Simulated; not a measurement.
# The vacancy V_O in SnO2 (P4_2/mnm) at charge +1, part 2 of 2

Wanted: the geometry of V_O at charge +1 in SnO2 (P4_2/mnm), and the states that it brings. We take a cell of 24 host atoms with 1 O taken out.

Plane-wave PAW DFT, PBEsol; relaxation and single points of a defect supercell at fixed charge in a uniform background.

So far: The starting structure; Relaxation, PBEsol.

### 3. Single point on the relaxed structure

Level of this step: plane-wave PAW DFT, PBEsol; single point of a charged defect supercell on the structure relaxed with PBEsol; PAW set soft_1.

The relaxed structure is kept and the sampling changed to a 2×2×2 shifted mesh. This run also reports how far each state near the gap is spread, and the spin density at the nuclei.

The sampling is now a 2×2×2 shifted mesh.

File qp1_M1.point/input.yaml:

```yaml
crystal:
  checkpoint: "../qp1_M1.relax.run"
  host: checkpoint
total_charge: 1
basis:
  ecutwfc: 420
  xc_grid: 2
hamiltonian:
  xc: pbesol
  pseudopotentials: { kind: paw, paw: { folder: soft_1 }, xc_functional: pbe }
kpoints:
  mp_grid: { grid: [2, 2, 2], shift: [0.5, 0.5, 0.5] }
magnetization:
  spin_polarized: true
  initial_magnetization: 1
  spin_locking: { lock_magnetization: hard }
scf:
  occupations: { method: fermi_dirac, width: 0.01 }
  max_iter: 60
output:
  forces: true
  eigenvalues: true
  charged_corrections:
    epsilon: [4.6, 4.6, 4.91]
    static_epsilon: [13.48, 13.48, 10.42]
    defect_position: [0.193728, 0.5, 0.5]
  eigenstates: { localisation: true }
  populations: true
  efg: {}
checkpoint:
  read: "../qp1_M1.relax.run"
  write: "../qp1_M1.point.run"
  compress: false
  write_wavefunctions: false
  write_every: 100000
```

Command:

```console
> dft run input.yaml --threads 4 --pin off --max-ram 15073MiB --backend cpu --events-out ev --progress --plain --runs-dir out
```

Numbers of over 12 decimals in the logs are rounded to 6 here.

What it wrote:

```text
[...]
crystal.checkpoint: the structure is that of <dir>, a `relax` run, at its step 7: its result, under pbesol at a charge of 1 e; 23 atoms read, 0 with a starting moment; crystal.structure_sha256 for this input is
Sn: output.efg is read without spin–orbit coupling, which moves field gradients at and beside such atoms by some per cent and up to a factor of two; PAW files take it under magnetization.noncollinear and magnetization.spin_orbit
[...]
Crystal: 23 atoms, lattice volume = 292.052 Å³
Basis set: ecut = 420 eV, 5725 PW (Γ), exchange–correlation on 96×96×90 points (8 copies of the dense FFT grid, shifted against one another)
Bands: 124, of which v1, the nominal top of the filled ones, is band 101 counted from 1 (100 counted from 0)
Symmetry: 1 space group operations
[...]
k-points: 4 of 8 (time reversal used)
[...]
Starting moments: Σ|m| = 1 μB on 23 of 23 sites; this step starts from the density that it was given
[...]
SCF iter   9: F=-56020.775921 eV  HF=-56020.775921 eV  |F-HF|=4.37e-11  |Δ(HF+E_count)|=  1.09e-10  Δρ=2.65e-7 (↑2.53e-7 ↓2.65e-7)  dr2=5.34e-10  dr2_m=4.30e-11  M=1.000 μB ∫|m|=1.027 μB  ethr=3.92e-12  ⟨swp⟩=3.0  Hψ=2056  notcnv=0
SCF 1 converged in 9 iterations: F = -56020.775921 eV  dr2 = 5.34e-10
[...]
SCF converged after 9 iterations
Stability checked in part: among states of this total moment the steps that led to this state did not find it unstable. No probe was made; neither looks for a lower state of another moment (fixed_total_moment; see scf.lower_state_search)
Magnetization: 1.0000 μB (101.0000 up, 100.0000 down)
Absolute magnetization: 1.0321 μB (∫|ρ↑−ρ↓|, with the PAW one-centre terms)
[...]
Per-site moments (μB) at R_I (Å): [(0.027843, 0.841030), (0.00215877, 0.851394), (0.0078134, 0.849373), [... 20 left out ...]
Free energy (F): -56020.775921 eV
[...]
Internal energy: -56020.775921 eV  (E = F + TS)
E sigma→0 (E₀):  -56020.775921 eV
Fermi energy:    10.316056 (↑ 11.005071, ↓ 9.542736) eV
[...]
--- Forces (eV/Å), atoms counted from 1 ---
  atom   1  Sn    -0.03195359     0.01203784     0.00188241
  atom   2  Sn    -0.00447433     0.00863210    -0.00987011
  [... 2 atoms left out ...]
  atom   5  O     -0.04618404     0.00465724    -0.00641513
  atom   6  O      0.02267923     0.00971003    -0.02484753
  [... 1 atom left out ...]
  atom   8  O      0.02665524     0.04607057     0.02252788
  [... 4 atoms left out ...]
  atom  13  Sn     0.03750764    -0.00300500     0.00680745
  [... 2 atoms left out ...]
  atom  16  Sn     0.00053089    -0.00126025    -0.01432557
  atom  17  O      0.00782619    -0.01479383     0.02584400
  atom  18  O     -0.03496752     0.00383850     0.00706263
  [... 1 atom left out ...]
  atom  20  O     -0.04504225    -0.04992770    -0.01633425
  [... 1 atom left out ...]
  atom  22  O      0.01281084    -0.01775633    -0.01438484
  [... 1 atom left out ...]
  max |Σ_I F_I| component: 7.14e-6 eV/Å
--- PAW observables at the nuclei: V_zz in 10²¹ V/m², potentials from the cell's mean, atoms counted from 1 ---
  atom   1  Sn V_zz =   +12.283736   η = 0.0248   by run symmetry: allowed
            electrostatic potential = -8173.857184 V   contact ρ = 1309597.643839 e/Å³   contact ρ_s (e/Å³): all electrons +12.338302, valence +12.200992
  [... 6 lines on atoms farther from the defect left out ...]
  atom   5  O  V_zz =   -11.139860   η = 0.3158   by run symmetry: allowed
[...]
atom   6  O  V_zz =   -10.350252   η = 0.2418   by run symmetry: allowed
[...]
atom   8  O  V_zz =   -10.328048   η = 0.2436   by run symmetry: allowed
[...]
atom  13  Sn V_zz =   +12.352012   η = 0.0405   by run symmetry: allowed
[...]
atom  16  Sn V_zz =   +13.441656   η = 0.7768   by run symmetry: allowed
[...]
atom  17  O  V_zz =   -11.079766   η = 0.3173   by run symmetry: allowed
[...]
atom  18  O  V_zz =   -10.392252   η = 0.2320   by run symmetry: allowed
[...]
atom  20  O  V_zz =   -10.397697   η = 0.2291   by run symmetry: allowed
[...]
atom  22  O  V_zz =   -12.094575   η = 0.1341   by run symmetry: allowed
[...]
F Makov-Payne    = n/a  (the rows are of the electrons' constant alone; dft place-levels tells what screens the charge)
[...]
--- Band table (eV; the first three rows and the last of 8) ---
[...]
[... further k-points left out ...]
--- Löwdin populations: 23 sites ---
  site symbol       q [e]    m [muB]
     0     Sn     12.4049     0.1835
     1     Sn     12.2652     0.0051
  [... 2 atoms left out ...]
     4      O      6.7685     0.0409
     5      O      6.7631     0.0356
  [... 1 atom left out ...]
     7      O      6.7623     0.0359
  [... 4 atoms left out ...]
    12     Sn     12.3932     0.1678
  [... 2 atoms left out ...]
    15     Sn     12.3781     0.1173
    16      O      6.7690     0.0381
    17      O      6.7635     0.0346
  [... 1 atom left out ...]
    19      O      6.7634     0.0351
  [... 1 atom left out ...]
    21      O      6.7643     0.0678
  [... 1 atom left out ...]
  spilling = 0.004760 (of n_electrons = 201.000000)
```

The job ended after 20 s (4 threads of Arm Neoverse V1, shared host; peak memory 1 GiB).

Reading the cycles: dr2 is the Hartree energy of the density residual (eV), the measure of convergence; HF is the Harris–Foulkes estimate of the energy, which meets the free energy F at convergence.

Under PBEsol at a 2×2×2 shifted mesh the largest force component on this structure is 0.05 eV/Å.

States next to the filling edge at the first k-point, on the run's own zero (eigenstates.tsv). The participation number counts the atoms that a state is spread over, of 23; bands count from 0.

```
spin  band  energy (eV)  occupation  participation  largest share on  share
down    94        8.029        1.00           12.9               O11   0.11
down    95        8.059        1.00           10.5               O12   0.20
down    96        8.095        1.00            7.0                O9   0.29
down    97        8.137        1.00           11.6               O19   0.15
down    98        8.196        1.00            9.5               O21   0.19
down    99        8.518        1.00           10.8               O21   0.19
down   100       10.549        0.00           14.1               Sn1   0.14
down   101       12.173        0.00           14.3              Sn16   0.17
down   102       12.579        0.00           11.3              Sn13   0.22
down   103       13.011        0.00           17.5               Sn1   0.13
down   104       13.687        0.00           13.0               Sn4   0.19
  up    95        8.018        1.00           10.8               O12   0.20
  up    96        8.066        1.00            7.4                O9   0.25
  up    97        8.100        1.00           11.1                O9   0.18
  up    98        8.159        1.00            8.9               O21   0.21
  up    99        8.482        1.00           10.4               O21   0.20
  up   100       10.085        1.00           12.8               Sn1   0.15
  up   101       11.927        0.00           14.1              Sn16   0.17
  up   102       12.328        0.00            9.9              Sn13   0.25
  up   103       12.857        0.00           18.8               Sn1   0.11
  up   104       13.628        0.00           13.1               Sn4   0.19
  up   105       14.060        0.00           15.0              Sn15   0.12
```

Under PBEsol at the first k-point of a 2×2×2 shifted mesh, the highest filled state is spin up, spread over 13 of 23 atoms, and the lowest empty one, 0.46 eV above it, is spin down, spread over 14 of 23 atoms.

Valence electrons by atom (Löwdin), nearest atoms first, with the excess over far atoms of the same element, which can also hold differences between inequivalent host sites (the log counts sites from 0):

```
atom  distance from the centre (Å)  electrons  excess
 Sn1                          2.12     12.405   0.139
Sn13                          2.16     12.393   0.127
Sn16                          2.17     12.378   0.112
 O22                          2.54      6.764  -0.010
  O8                          2.83      6.762  -0.012
  O6                          2.86      6.763  -0.011
 O20                          2.88      6.763  -0.011
  O5                          2.88      6.768  -0.006
```

The largest moments in the atoms' spheres: O22 0.06, O7 0.04, O5 0.04, O19 0.04, O17 0.04, O8 0.03 μB.

Isotropic hyperfine couplings from the contact spin densities (Fermi contact term with core polarisation, no dipolar part), the largest:

```
atom  isotope  distance from the centre (Å)  contact spin density (e/Å³)  A (MHz)
 Sn1    119Sn                          2.12                         12.3  -3064.6
Sn13    119Sn                          2.16                         11.0  -2732.8
Sn16    119Sn                          2.17                         7.29  -1811.1
 Sn3    119Sn                          4.83                         3.97   -986.8
 Sn4    119Sn                          3.79                         1.16   -287.8
 Sn2    119Sn                          4.26                         1.14   -282.5
Sn14    119Sn                          4.26                         1.11   -275.6
Sn15    119Sn                          3.61                        0.933   -231.8
 O22      17O                          2.54                         1.19   -106.7
 O11      17O                          3.21                        0.545    -49.0
```

### 4. A series in k-mesh

qp1_M1.s0/input.yaml, as its differences from qp1_M1.point/input.yaml of step 3:

```diff
@@ -11,3 +11,3 @@
 kpoints:
-  mp_grid: { grid: [2, 2, 2], shift: [0.5, 0.5, 0.5] }
+  mp_grid: { grid: [1, 1, 1] }
 magnetization:
@@ -26,8 +26,5 @@
     defect_position: [0.193728, 0.5, 0.5]
-  eigenstates: { localisation: true }
-  populations: true
-  efg: {}
 checkpoint:
   read: "../qp1_M1.relax.run"
-  write: "../qp1_M1.point.run"
+  write: "../qp1_M1.s0.run"
   compress: false
```

Single points on the same structure, on Arm Neoverse V1, shared host:

```
            setting  threads  energy less the last (eV)  largest force (eV/Å)  SCF cycles   time  peak memory (GiB)
        1x1x1 Gamma        4                     1.7599                 0.410          15  3.9 s               0.51
1x1x1 quarter point        4                    -0.0685                 0.017           2  2.5 s               0.61
  1x1x1 zone corner        4                    -1.2930                 0.557          11  3.1 s               0.60
        2x2x2 Gamma        4                     0.0876                 0.127          10   14 s                1.2
        3x3x3 Gamma        4                     0.0000                 0.058           9   54 s                1.4
```

From the caveats of place-levels on the PBEsol run of this state at a 2×2×2 shifted mesh, each cut to its opening words:

- charge +1 (1 μB): it parts from the run at its places by a charge that spreads by about 1.6 Å along one vector (1.1 Å or more is wide), by its potential at epsilon [4.6, 4.6, [...]
- charge +1 (1 μB): its alignment with the host at atomic sites is doubtful: the mean over the far sites moves by -0.0910 eV from their farther parts to their nearer, more than [...]
- charge +1 (1 μB): the far atoms show a dipole or second moment of the defect's charge, for which the correction takes or leaves out 0.13 eV: further moments aren't read, and the [...]
- charge +1 (1 μB): its displacements don't fall off away from the defect: farther atoms stand 0.019 Å off the host's places

### 5. Summary of results

```json
{"charge": "+1", "total moment": "1.00 μB, locked in the input", "energy gained in the first finished relaxation of this state as set up": "0.34 eV, from the randomly displaced start", "largest displacement from the ideal sites": "0.11 Å", "atoms nearest to the centre": "Sn 2.12, Sn 2.16, Sn 2.17, O 2.54, O 2.83, O 2.86, O 2.88, O 2.88, O 2.89, O 2.89, O 2.90, O 2.91 Å", "highest filled state at the first k-point": "spin up, spread over 13 of 23 atoms", "lowest empty state at the first k-point": "0.46 eV above it, spin down, spread over 14 of 23 atoms"}
```

What this shows: At charge +1 the cell relaxes by 0.34 eV from its start (a figure that depends in part on that start) in its first finished relaxation; after the last one (PBEsol) atoms stand up to 0.11 Å from the ideal sites; at the first k-point the highest filled state is spread over 13 of 23 atoms and the lowest empty one lies 0.46 eV above it. place-levels (PBEsol) holds charge +1 at 1 μB, and puts (+1/0) at 1.07 eV above the valence top, with a gap of 0.93 eV. The energy fell by 0.337 eV from the randomly displaced start; against the sites as typed, Sn16 ends farthest off, by 0.11 Å, once the mean shift is taken out. Against a neutral run at the same places, place-levels reads the difference in charge as wide (1.61 Å where it is widest against the cell, wide from 1.11 Å); the carrier so read can be that of either run. Under PBEsol the spin or a carrier reads as spread out; as far as it is, those hyperfine couplings shrink as the cell grows and aren't those of a centre alone. Limits: the images are only 6.4 Å apart; PBEsol makes the gap too small and tends to spread out bound carriers; spin–orbit coupling, which can matter with heavy atoms, is left out.

[Logs are printed without paths, hosts, clocks, repeated set-up lines and the standing remarks that a program may print on its own settings, such as how far it seeks lower states.]

[Hosts, paths, dates, database ids (printed as entryN), source tags and the programs' standing remarks are cut or masked in the printed files.]

[A defect's name tells the site on which it was built; relaxed atoms can leave that site.]

[For some hosts the program warned that the k-mesh of the response run may be too coarse for force constants and the static dielectric constant; such warnings are not shown here.]
